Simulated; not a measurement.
# P (layers cut from the bulk crystal): the gap up the ladder of methods, part 2 of 2

Wanted: a ladder of band gaps for P (layers cut from the bulk crystal), from density functionals to G0W0.

Density functionals, hybrids and G0W0, plane waves, PAW. Known limits of the many-body steps: finite bands, screening cutoff and k mesh; no spin-orbit coupling in G0W0; screening cutoff under 40 eV in some runs; crude mesh.

So far. Step 5 (PBE0 on the 4×6×1 mesh): Over mesh and listed points the gap is 2.096 eV, direct, at k = Γ. PBE0 against HSE06: 2.096 − 1.410 = +0.686 eV, with the same mesh, files and cutoff, and both edges at the same k points. Step 6 (G0W0@PBE, 6×8×1 mesh, 651 empty bands, screening to 80 …): Over 10 of 20 irreducible mesh points the G0W0 gap is 1.511 eV, direct, at k = Γ. The PBE gap of this run on the mesh is 0.737 eV.

In doubt: masses and optical values from hybrid runs of this build are listed as unsure, which bears on the screening that GW takes from such a start.

### 7. G0W0@HSE06, 6×8×1 mesh, 302 empty bands, screening to 48 eV

This step: G0W0 on HSE06, plane waves, PAW.

input.yaml reads:

```yaml
crystal:
  lattice:
    - [4.4390622987, 0.0, 0.0]
    - [0.0, 3.2970572555, 0.0]
    - [0.0, 0.0, 27.4]
  atoms:
    - { symbol: P, position: [0.4175124655, 0.3983795, 0.4612794121] }
    - { symbol: P, position: [0.0824875345, 0.8983795, 0.4612794121] }
    - { symbol: P, position: [0.9175124655, 0.8983795, 0.5387205879] }
    - { symbol: P, position: [0.5824875345, 0.3983795, 0.5387205879] }
  periodic: [true, true, false]
kpoints:
  mp_grid: { grid: [6, 8, 1] }
hamiltonian:
  xc: hse06
scf:
  occupations: { method: fixed }
gw:
  n_empty_bands: 302
  ecut_chi: 48.0
  qp_bands: [v2, c2]
  qp_kpoints: band_edges
  screening: { model: contour_deformation }
```

Started as:

```bash
$ dft run input.yaml --threads 2 --pin off --max-ram 92160MiB --backend cuda --events-out ev --progress --plain --runs-dir out --devices 1 --max-vram 13GiB  # rebuilt from the run's record
```

Numbers of over 12 decimals in the logs are rounded to 6 here.

Output:

```text
GPUs: using 1 of 1 available (devices: 1).
[...]
GPU FFT provider: cuFFT
GPU libraries: cuBLAS 13.8.2, cuFFT 12.4.0, cuSOLVER 12.3.4
Crystal: 4 atoms, lattice volume = 401.022 Å³
Basis set: ecut = 420 eV, 7891 PW (Γ)
Bands: 14, of which v1, the nominal top of the filled ones, is band 10 counted from 1 (9 counted from 0)
Symmetry: 8 space group operations
[...]
k-points: 20 of 48
[...]
1    11     -3.7550    -7.3274    -2.9461   -10.7987  0.7733    -3.2210    -3.2298  root
     1    12     -2.0047    -8.4332    -3.7006   -12.7631  0.7520    -1.3596    -1.3754  root
[...]
19     9     -6.8078   -15.5831     1.7533   -13.7548  0.7433    -6.8830    -6.8828  root
    19    10     -6.8078   -15.5831     1.7533   -13.7548  0.7433    -6.8830    -6.8828  root
    19    11     -2.1616    -7.1630    -3.4702   -11.1884  0.7643    -1.5944    -1.6064  root
    19    12     -2.1616    -7.1630    -3.4702   -11.1884  0.7643    -1.5944    -1.6064  root
[key lines of the parts left out:]
Free energy (F): -3024.414685 eV
Fermi energy:    -5.347315 eV
```

Wall time 3.2 min (1 × NVIDIA H100 80GB HBM3 (shared by 6 runs) with 2 threads of AMD EPYC 7R13 (Zen 3), shared host); peak memory 2.8 GiB; 3.4 min of CPU time.

Numbers from this step:

* bands summed: 312
* plane waves in the screening matrix: 309
* G0W0 gap over the corrected points: 1.960 eV
* k of the valence top: 0, 0, 0
* k of the conduction bottom: 0, 0, 0
* starting gap on the mesh: 1.395 eV
* Z at the valence top: 0.7611
* Z at the conduction bottom: 0.7744
* least direct G0W0 gap over the corrected points: 1.960 eV

Over 10 of 20 irreducible mesh points the G0W0 gap is 1.960 eV, direct, at k = Γ. The HSE06 gap of this run on the mesh is 1.395 eV. The two states that bound the G0W0 gap lie that far apart at the start, so the correction of the gap is 1.960 − 1.395 = +0.565 eV. G0W0@HSE06 against G0W0@PBE with 312 bands (a further run, in the table below): 1.960 − 1.397 = +0.563 eV, with the same mesh, files and cutoffs, and both edges at the same k points.

### 8. The ladder

Each gap is the least one over the points named; times are wall times on shared hosts, not benchmarks. A G0W0 time includes the run's own self-consistent start. Runs with listed points see these and the mesh alone, so an edge that moves elsewhere is missed. Rows marked * are further runs, not shown as steps, whose inputs differ from the G0W0 step on the same start in the columns given; solver thresholds can differ too. Rows marked ? have an edge level that the program doubts.

```csv
level,mesh,"files, cutoff","bands summed, screening",points,gap (eV),valence top,conduction bottom,least direct gap (eV),time
PBE,4×6×1,"soft_2 PAW, 420 eV",-,mesh and path,0.734,"(0.000, 0.050, 0.000)",Γ,0.735,3.4 s
r2SCAN,6×8×1,"soft_2 PAW, 500 eV",-,mesh and listed points,0.902,"(0.000, 0.050, 0.000)",Γ,0.903,6.3 s
HSE06,4×6×1,"soft_2 PAW, 420 eV",-,mesh and listed points,1.410,Γ,Γ,1.410,17 s
PBE0,4×6×1,"soft_2 PAW, 420 eV",-,mesh and listed points,2.096,Γ,Γ,2.096,32 s
G0W0@PBE*?,6×8×1,"soft_2 PAW, 420 eV","117, 24 eV",13 of 20 irreducible mesh points,1.430,Γ,"(0.000, 0.125, 0.000)",1.439,23 s
G0W0@PBE*,6×8×1,"soft_2 PAW, 420 eV","312, 48 eV",10 of 20 irreducible mesh points,1.397,Γ,Γ,1.397,53 s
G0W0@PBE,6×8×1,"soft_2 PAW, 420 eV","661, 80 eV",10 of 20 irreducible mesh points,1.511,Γ,Γ,1.511,47 s
G0W0@PBE*?,6×8×1,"soft_2 PAW, 420 eV","1207, 120 eV",10 of 20 irreducible mesh points,1.553,Γ,Γ,1.553,1.8 min
G0W0@PBE*,8×10×1,"soft_2 PAW, 420 eV","312, 48 eV",14 of 30 irreducible mesh points,1.431,Γ,Γ,1.431,53 s
G0W0@PBE*,2×2×1,"soft_2 PAW, 420 eV","312, 48 eV",all 4 irreducible mesh points,0.585,Γ,Γ,0.585,10 s
G0W0@HSE06,6×8×1,"soft_2 PAW, 420 eV","312, 48 eV",10 of 20 irreducible mesh points,1.960,Γ,Γ,1.960,3.2 min
```

### 9. Summary of results

```json
{
 "PBE, over mesh and path": "0.734 eV",
 "r2SCAN, over mesh and listed points": "0.902 eV",
 "HSE06, over mesh and listed points": "1.410 eV",
 "PBE0, over mesh and listed points": "2.096 eV",
 "G0W0@PBE (661 bands, 6×8×1), over 10 of 20 irreducible mesh points": "1.511 eV",
 "G0W0@HSE06, over 10 of 20 irreducible mesh points": "1.960 eV",
 "known limits": "finite bands, screening cutoff and k mesh; no spin-orbit coupling in G0W0; screening cutoff under 40 eV in some runs; crude mesh"
}
```

In words: The rows run from 0.585 eV (G0W0@PBE (312 bands, 2×2×1)) to 2.096 eV (PBE0). They differ in mesh, plane-wave cutoff, bands and screening cutoff of G0W0 and the points over which the gap was sought as well as in level, so only pairs that share these are like for like. PBE0 against HSE06: 2.096 − 1.410 = +0.686 eV, with the same mesh, files and cutoff, and both edges at the same k points. G0W0@HSE06 against G0W0@PBE with 312 bands: 1.960 − 1.397 = +0.563 eV, with the same mesh, files and cutoffs, and both edges at the same k points. G0W0@PBE (661 bands, 6×8×1) moves the gap of its own start on the mesh by 1.511 − 0.737 = +0.774 eV, between the same two levels. Over mesh and path, PBE puts the valence top at k = (0.000, 0.050, 0.000), where no G0W0 correction was computed. The G0W0 gap over the whole zone is therefore not known from this run; at its settings it can only be equal to or under the 1.511 eV found, and no correction is carried over from another point. For the start itself the gap is 0.734 eV over mesh and path and 0.737 eV on the mesh of the G0W0 run, in runs that differ in mesh (4×6×1 and 6×8×1). G0W0@HSE06 moves the gap of its own start on the mesh by 1.960 − 1.395 = +0.565 eV, between the same two levels. Both edges that HSE06 shows over mesh and listed points lie at k points where levels were corrected. Levels at other points were not corrected, so a lower G0W0 gap elsewhere in the zone is not ruled out. For G0W0@PBE: from 117 bands and 24 eV to 1207 bands and 120 eV the gap moves by 1.553 − 1.430 = +0.123 eV (rung by rung 1.430, 1.397, 1.511, 1.553 eV); bands and screening cutoff rise together, so their parts are not told apart. The states that bound the gap change along the series, so no limit is drawn and it is not known. The other G0W0 rows are shown at one basis each (312 bands), so their distance from the limit is not known here. With the 8×10×1 mesh in place of the 6×8×1 mesh and all else as in the G0W0@PBE row with 312 bands, the gap differs by 1.431 − 1.397 = +0.034 eV, and that of the start by 0.737 − 0.737 = +0.000 eV. With the 2×2×1 mesh in place of the 6×8×1 mesh and all else as in the G0W0@PBE row with 312 bands, the gap differs by 0.585 − 1.397 = −0.812 eV, and that of the start by 0.700 − 0.737 = −0.037 eV. The G0W0 runs are scalar-relativistic. G0W0 is shown with one set of atomic data (soft_2 PAW), so the error from the files is not known here. A screening cutoff under 40 eV is crude: G0W0@PBE with 117 bands at 24 eV. The 2×2×1 mesh is crude for this cell: the images of its supercell lie only 7 Å apart.

[Paths, hosts, dates, memory and timing lines, banners, echoed tables and standing remarks are left out of the program output.]

[Logs are printed without paths, hosts, clocks, repeated set-up lines and the standing remarks that a program may print on its own settings, such as how far it seeks lower states.]

[Runs of the session that timed out or met a known fault of the program may be left out.]

[Cells called generated may have been cut or substituted from an entry of the Crystallography Open Database or the Materials Project.]

[Hosts, paths, dates, database ids (printed as entryN), source tags and the programs' standing remarks are cut or masked in the printed files.]
